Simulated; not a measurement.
# Ba (Im-3m) as a conductor: channels at the Fermi level, part 2 of 2

Is Ba (Im-3m) a good ballistic conductor?

unnamed code; plane-wave DFT, PBE, PAW files; ballistic transport by layer matching (Landauer), zero bias.

So far, lead conductance per cell (G₀): step 3 (current along the normal of (100)) 0.904.

### Step 5. Figures of merit

This step: plane-wave DFT, PBE, PAW files; ballistic transport by layer matching (Landauer), zero bias; Drude sums at 300 K from the states by energy.

Numbers from this step:

- neutral level: -0.01054 eV from the run's Fermi level
- DOS at the Fermi level: 1.200 states/eV a cell
- DOS at the Fermi level per atom: 1.200 states/eV an atom
- plasma energies: 2.790, 2.790, 2.790 eV
- r.m.s. Fermi speed: 395497 m/s
- resistivity × relaxation time, principal values: 6.28e-21, 6.28e-21, 6.28e-21 Ω m s
- resistivity × relaxation time: 6.28e-21 Ω m s

Conductivity over relaxation time, 300 K, Cartesian axes of the cell (S/(m s)):

```
159121000000000000000                     0                     0
                    0 159121000000000000000                     0
                    0                     0 159121000000000000000
```

The density of states, thermal kernel of 300 K by energy, zero at the neutral level; read off at these points:

energy (eV), density of states, thermal kernel of 300 K (states/eV a cell) and a bar:
```
    -1.50       0.39 
    -1.40       0.43 
    -1.30       0.48 #
    -1.20       0.54 #
    -1.10       0.63 ##
    -1.00       0.77 ###
    -0.90       1.06 #####
    -0.80       1.30 #######
    -0.65       1.29 #######
    -0.55       1.32 #######
    -0.45       1.54 #########
    -0.35       1.79 ###########
    -0.25       2.26 ###############
    -0.20       2.26 ###############
    -0.15       1.86 ############
    -0.05       1.32 #######
     0.00       1.20 ######
     0.05       1.11 ######
     0.15       0.94 ####
     0.25       0.87 ####
     0.35       1.00 #####
     0.45       1.86 ############
     0.55       3.77 ###########################
     0.65       3.81 ###########################
     0.75       4.18 ##############################
     0.80       4.07 #############################
     0.90       3.97 ############################
     1.00       3.59 #########################
     1.10       2.65 ##################
     1.20       2.05 #############
     1.30       1.61 ##########
     1.40       1.39 ########
     1.50       1.23 #######
```

The squared plasma energy, xx = yy = zz by chemical potential, zero at the neutral level:

chemical potential (eV), squared plasma energy, xx = yy = zz (eV²) and a bar from the least value:
```
    -1.50        6.0 #
    -1.35        6.9 ###
    -1.20        7.7 #####
    -1.05        8.5 ########
    -0.95        9.0 #########
    -0.80       10.2 ############
    -0.65       11.1 ###############
    -0.50       11.5 ################
    -0.35       11.5 ################
    -0.20       10.4 #############
    -0.05        8.4 #######
     0.00        7.8 ######
     0.05        7.2 ####
     0.20        5.8 
     0.35        5.9 
     0.50        8.1 #######
     0.65       12.0 #################
     0.80       13.9 #######################
     0.95       15.4 ###########################
     1.05       16.4 ##############################
     1.20       15.3 ###########################
     1.35       14.5 #########################
     1.50       13.1 #####################
```

The last column is rho x lambda for a spherical Fermi surface alone. Sharvin, by row:

```csv
run,G per area (S/m²),0.75 / (G per area) (Ω m²)
hkl100,2.79e14,2.69e-15
hkl110,2.90e14,2.58e-15
```

### Step 6. Transmission mesh of span 20 Å

This rung of the mesh ladder takes 6×6 points.

This step: plane-wave DFT, PBE, PAW files; ballistic transport by layer matching (Landauer), zero bias.

Input file input.yaml:

```yaml
crystal:
  lattice:
    - [4.3413853492, 0.0, 0.0]
    - [-1.4471284497, 4.0930973602, 0.0]
    - [0.0, 0.0, 7.0894525882]
  atoms:
    - { symbol: Ba, position: [0.0, 0.0, 0.0] }
    - { symbol: Ba, position: [0.5, 0.5, 0.5] }
hamiltonian:
  xc: pbe
scf:
  occupations: { method: fermi_dirac, width: 0.05 }
kpoints:
  mp_grid: { grid: [10, 10, 6] }
output:
  transmission: { leads: [[0, 0]], kmesh: [6, 6], e_range: [-0.27, 0.27], de: 0.036 }
```

The run is started by

```console
$ dft run input.yaml --threads 4 --pin off --max-ram 14336MiB --backend cpu --events-out ev --progress --plain --runs-dir out
```

Numbers of over 12 decimals in the logs are rounded to 6 here.

The log of the run:

```text
[...]
Crystal: 2 atoms, lattice volume = 125.978 Å³
Basis set: ecut = 420 eV, 2485 PW (Γ)
Bands: 14, of which v1, the nominal top of the filled ones, is band 10 counted from 1 (9 counted from 0)
Symmetry: 16 space group operations
[...]
k-points: 124 of 600
[...]
SCF iter   1: F=—  HF=-11899.090450 eV  |F-HF|=—  |Δ(HF+E_count)|=         —  Δρ=9.99e-4  dr2=1.91e-3  ethr=1.77e-3  ⟨swp⟩=6.6  Hψ=11690  notcnv=0
[...]
SCF iter   6: F=-11899.090444 eV  HF=-11899.090444 eV  |F-HF|=2.73e-9  |Δ(HF+E_count)|=   3.45e-8  Δρ=2.40e-6  dr2=3.63e-9  ethr=3.16e-10  ⟨swp⟩=1.8  Hψ=6146  notcnv=0
SCF 1 converged in 6 iterations: F = -11899.090444 eV  dr2 = 3.63e-9
[...]
transmission: 18 of 117 steps passed
transmission: 27 of 117 steps passed
[...]
transmission: 117 of 117 steps passed
SCF converged after 6 iterations
Free energy (F): -11899.090444 eV
[...]
Internal energy: -11899.069557 eV  (E = F + TS)
E sigma→0 (E₀):  -11899.080001 eV
Entropy (-TS):   -0.020887 eV (-10.443 meV/atom)
Fermi energy:    5.823492 eV
[...]
--- Band table (eV; the first three rows and the last of 124) ---
  k-point 0: bands = [... 6 lower, -7.9823, -7.9823, 3.0946, 4.9515, 6.5342, 7.0694, 7.6734, 7.6735]
  k-point 1: bands = [... 6 lower, -7.9853, -7.9825, 3.2245, 4.8854, 6.5894, 6.9139, 7.5602, 7.6063]
  k-point 2: bands = [... 6 lower, -7.9847, -7.9831, 3.5887, 4.6036, 6.7499, 6.7825, 7.2943, 7.3352]
  k-point 123: bands = [... 6 lower, -8.1481, -8.1481, 5.6063, 5.6063, 6.0062, 6.0062, 7.6107, 7.6107]
--- Transmission ---
  basis      : 159 plane waves across, 9 finite elements along
  points     : 13, standing for a mesh of 6 x 6
[...]
crystal 0  : Ba2, at the sites [0, 0], period 7.0895 Å: whole cells are its period
[...]
filled         : 28.5 meV under the level at which it is neutral
    channels       : 6.388889e-1 a spin
[...]
slowest decay  : 0.0548 /Å at (0.5000, 0.1667)
```

Wall time 31 s (4 threads of Arm Neoverse V1, shared host); peak memory 0.56 GiB.

The run finished with changed settings (output.transmission.kmesh = [6, 6]); it serves as a test.

### Step 7. Transmission mesh of span 40 Å

This rung of the mesh ladder takes 10×10 points.

Changes to input.yaml since step 6:

```diff
@@ -15,2 +15,6 @@
 output:
-  transmission: { leads: [[0, 0]], kmesh: [6, 6], e_range: [-0.27, 0.27], de: 0.036 }
+  transmission:
+    leads: [[0, 0]]
+    kmesh: [10, 10]
+    e_range: [-0.27, 0.27]
+    de: 0.036
```

The log of the run:

```text
[...]
Crystal: 2 atoms, lattice volume = 125.978 Å³
Basis set: ecut = 420 eV, 2485 PW (Γ)
Bands: 14, of which v1, the nominal top of the filled ones, is band 10 counted from 1 (9 counted from 0)
Symmetry: 16 space group operations
[...]
k-points: 124 of 600
[...]
SCF iter   1: F=—  HF=-11899.090450 eV  |F-HF|=—  |Δ(HF+E_count)|=         —  Δρ=9.99e-4  dr2=1.91e-3  ethr=1.77e-3  ⟨swp⟩=6.6  Hψ=11690  notcnv=0
[...]
SCF iter   6: F=-11899.090444 eV  HF=-11899.090444 eV  |F-HF|=2.73e-9  |Δ(HF+E_count)|=   3.45e-8  Δρ=2.40e-6  dr2=3.63e-9  ethr=3.16e-10  ⟨swp⟩=1.8  Hψ=6146  notcnv=0
SCF 1 converged in 6 iterations: F = -11899.090444 eV  dr2 = 3.63e-9
[...]
transmission: 36 of 279 steps passed
transmission: 63 of 279 steps passed
[...]
transmission: 279 of 279 steps passed
SCF converged after 6 iterations
Free energy (F): -11899.090444 eV
[...]
Internal energy: -11899.069557 eV  (E = F + TS)
E sigma→0 (E₀):  -11899.080001 eV
Entropy (-TS):   -0.020887 eV (-10.443 meV/atom)
Fermi energy:    5.823492 eV
[...]
--- Band table (eV; the first three rows and the last of 124) ---
  k-point 0: bands = [... 6 lower, -7.9823, -7.9823, 3.0946, 4.9515, 6.5342, 7.0694, 7.6734, 7.6735]
  k-point 1: bands = [... 6 lower, -7.9853, -7.9825, 3.2245, 4.8854, 6.5894, 6.9139, 7.5602, 7.6063]
  k-point 2: bands = [... 6 lower, -7.9847, -7.9831, 3.5887, 4.6036, 6.7499, 6.7825, 7.2943, 7.3352]
  k-point 123: bands = [... 6 lower, -8.1481, -8.1481, 5.6063, 5.6063, 6.0062, 6.0062, 7.6107, 7.6107]
--- Transmission ---
  basis      : 159 plane waves across, 9 finite elements along
  points     : 31, standing for a mesh of 10 x 10
[...]
crystal 0  : Ba2, at the sites [0, 0], period 7.0895 Å: whole cells are its period
[...]
filled         : 5.5 meV over the level at which it is neutral
    channels       : 6.300000e-1 a spin
[...]
slowest decay  : 0.0116 /Å at (0.4000, 0.1000)
```

Run time: 65 s. Hardware: 4 threads; peak memory 0.57 GiB; 3.7 min of CPU time.

The run finished with changed settings (output.transmission.kmesh = [10, 10]); it serves as a test.

### Step 8. Transmission mesh of span 130 Å: output.transmission.kmesh = [32, 32]

This rung of the mesh ladder takes 32×32 points.

Changes to input.yaml since step 7:

```diff
@@ -17,3 +17,3 @@
     leads: [[0, 0]]
-    kmesh: [10, 10]
+    kmesh: [32, 32]
     e_range: [-0.27, 0.27]
```

The log of the run:

```text
[...]
Crystal: 2 atoms, lattice volume = 125.978 Å³
Basis set: ecut = 420 eV, 2485 PW (Γ)
Bands: 14, of which v1, the nominal top of the filled ones, is band 10 counted from 1 (9 counted from 0)
Symmetry: 16 space group operations
[...]
k-points: 124 of 600
[...]
SCF iter   1: F=—  HF=-11899.090450 eV  |F-HF|=—  |Δ(HF+E_count)|=         —  Δρ=9.99e-4  dr2=1.91e-3  ethr=1.77e-3  ⟨swp⟩=6.6  Hψ=11690  notcnv=0
[...]
SCF iter   6: F=-11899.090444 eV  HF=-11899.090444 eV  |F-HF|=2.73e-9  |Δ(HF+E_count)|=   3.45e-8  Δρ=2.40e-6  dr2=3.63e-9  ethr=3.16e-10  ⟨swp⟩=1.8  Hψ=6146  notcnv=0
SCF 1 converged in 6 iterations: F = -11899.090444 eV  dr2 = 3.63e-9
[...]
transmission: 252 of 2457 steps passed
transmission: 495 of 2457 steps passed
[...]
transmission: 2457 of 2457 steps passed
SCF converged after 6 iterations
Free energy (F): -11899.090444 eV
[...]
Internal energy: -11899.069557 eV  (E = F + TS)
E sigma→0 (E₀):  -11899.080001 eV
Entropy (-TS):   -0.020887 eV (-10.443 meV/atom)
Fermi energy:    5.823492 eV
[...]
--- Band table (eV; the first three rows and the last of 124) ---
  k-point 0: bands = [... 6 lower, -7.9823, -7.9823, 3.0946, 4.9515, 6.5342, 7.0694, 7.6734, 7.6735]
  k-point 1: bands = [... 6 lower, -7.9853, -7.9825, 3.2245, 4.8854, 6.5894, 6.9139, 7.5602, 7.6063]
  k-point 2: bands = [... 6 lower, -7.9847, -7.9831, 3.5887, 4.6036, 6.7499, 6.7825, 7.2943, 7.3352]
  k-point 123: bands = [... 6 lower, -8.1481, -8.1481, 5.6063, 5.6063, 6.0062, 6.0062, 7.6107, 7.6107]
--- Transmission ---
  basis      : 159 plane waves across, 9 finite elements along
  points     : 273, standing for a mesh of 32 x 32
[...]
crystal 0  : Ba2, at the sites [0, 0], period 7.0895 Å: whole cells are its period
[...]
filled         : 1.4 meV over the level at which it is neutral
    channels       : 6.494141e-1 a spin
[...]
slowest decay  : 0.0153 /Å at (0.5000, 0.2188)
```

Wall time 9.3 min (4 threads); peak memory 0.62 GiB.

This step gave:

* ballistic conductance of the lead: 2.94e14 S/m²
* estimated errors of the lead's conductance: 0, 3.4, 0.2 % (band edges, k-mesh, distance from neutral)
* lead conductance per cell: 0.6749 G₀

Per spin. Table of open channels, zone mean, lead by energy, zero at the Fermi level:

```csv
energy (eV),"open channels, zone mean, lead"
-0.270,1.02
-0.234,1.04
-0.198,1.01
-0.162,0.892
-0.126,0.833
-0.090,0.769
-0.054,0.729
-0.018,0.692
0.018,0.649
0.054,0.616
0.090,0.608
0.126,0.534
0.162,0.499
0.198,0.519
0.234,0.499
0.270,0.499
```

Open channels over k1 and k2. At -0.0180 eV from the Fermi level (the log's summary may quote the solved energy on the other side of it).

Values, 12 rows by 16 columns, each cell a mean:
```
1.00 1.00 1.00 1.00 1.00 1.00 0.81 0.25 0.00 0.12 0.25 0.25 0.69 2.62 2.62 1.25
1.00 1.00 1.00 1.00 1.06 0.94 1.00 1.00 0.88 0.94 1.00 1.00 0.94 2.38 3.00 2.75
1.00 1.00 1.19 0.44 0.00 0.12 0.25 0.25 0.62 1.00 1.00 1.00 1.00 1.00 1.31 1.06
0.50 1.00 1.00 0.12 0.00 0.00 0.00 0.00 0.00 0.19 0.56 1.00 1.00 1.00 1.00 0.00
0.25 0.94 1.00 0.50 0.00 0.00 0.00 0.00 0.00 0.00 0.00 0.50 1.00 1.00 0.94 0.00
0.00 0.31 1.00 0.69 0.00 0.00 0.00 0.00 0.00 0.00 0.00 0.00 0.62 1.00 0.50 0.00
0.00 0.13 1.00 1.00 0.44 0.00 0.00 0.00 0.00 0.00 0.00 0.00 0.00 1.00 1.00 0.12
0.00 0.50 1.00 1.00 1.00 0.31 0.00 0.00 0.00 0.00 0.00 0.00 0.00 0.94 1.00 0.94
0.38 0.50 1.00 1.00 1.00 1.00 0.75 0.19 0.00 0.00 0.00 0.00 0.00 0.50 1.19 1.00
1.25 2.06 1.88 1.00 1.00 1.00 1.00 1.00 0.81 0.62 0.62 0.12 0.56 1.00 1.00 1.00
1.50 2.88 3.00 1.69 0.88 0.88 0.88 0.50 0.69 0.94 1.00 1.12 1.06 1.00 1.00 1.00
1.00 1.25 2.25 1.25 0.38 0.00 0.00 0.00 0.00 0.12 0.62 0.62 1.00 1.00 1.00 1.00
```
Columns: k1 (b1) from -0.5 to 0.469; rows upwards: k2 (b2) from -0.5 to 0.469.

K parallel (0, 0); listed up to 1.5 Å⁻¹. Table of Im kz of the slowest decaying states by energy, zero at the Fermi level:

```csv
energy (eV),decay 1 (Å⁻¹),decay 2 (Å⁻¹),decay 3 (Å⁻¹),decay 4 (Å⁻¹)
-0.270,0.272,0.585,0.594,0.892
-0.234,0.271,0.580,0.584,0.886
-0.198,0.270,0.573,0.576,0.880
-0.162,0.269,0.562,0.571,0.874
-0.126,0.268,0.551,0.566,0.868
-0.090,0.266,0.540,0.561,0.862
-0.054,0.264,0.528,0.556,0.856
-0.018,0.262,0.516,0.551,0.850
0.018,0.260,0.504,0.546,0.844
0.054,0.258,0.492,0.541,0.837
0.090,0.255,0.479,0.536,0.831
0.126,0.252,0.465,0.531,0.825
0.162,0.249,0.451,0.526,0.818
0.198,0.245,0.437,0.520,0.812
0.234,0.242,0.422,0.515,0.805
0.270,0.238,0.406,0.510,0.799
```

### Step 9. Conductance against the mesh

This step: plane-wave DFT, PBE, PAW files; ballistic transport by layer matching (Landauer), zero bias; conductance against the mesh across the current.

Ballistic conductance of the lead against span of the mesh:

```csv
span of the mesh (Å),ballistic conductance of the lead (S/m²)
20.0,2.9e14
40.0,3.0e14
70.0,2.9e14
130.0,2.9e14
```

### Step 10. What came out

```yaml
sharvin_conductance_along_the_normal_of_100: 2.8e14 S/m²
sharvin_conductance_along_the_normal_of_110: 2.9e14 S/m²
dos_at_the_fermi_level_per_atom: 1.20 states/eV an atom
r_m_s_fermi_speed: 4.0e5 m/s
resistivity_x_relaxation_time: 6.3e-21 Ω m s
```

What this shows: Ba (Im-3m) conducts ballistically at 0.28 to 0.29×10¹⁵ S/m², below copper's free-electron value, G0 k_F²/4π = 1.14×10¹⁵ S/m² for k_F = 1.36 Å⁻¹. The mean over these directions is 0.28×10¹⁵ S/m²; for a spherical Fermi surface 3/(4 G/A) would give ρλ = 26×10⁻¹⁶ Ω m², and narrow wires want a small ρλ. The best direction conducts 4.1 % more than the worst; with an error estimate of up to 16 % on each value, that isn't resolved. This Fermi surface has several sheets, so the spherical formula is a guide alone. With the measured resistivity, 34.3 µΩ cm at 300 K (CRC Handbook of Chemistry and Physics, 84th ed., 2003, Electrical Resistivity of Pure Metals), ρτ gives a relaxation time of 18 fs and a mean free path near 7.2 nm. A ballistic conductance counts channels; it says nothing of how often electrons scatter. Among the rungs at advised settings, the program's error estimates for the conductances, leads' steps apart, run from 11 to 16 %.

[Logs are printed without paths, hosts, clocks, repeated set-up lines and the standing remarks that a program may print on its own settings, such as how far it seeks lower states.]

[Hosts, paths, dates, database ids (printed as entryN), source tags and the programs' standing remarks are cut or masked in the printed files.]
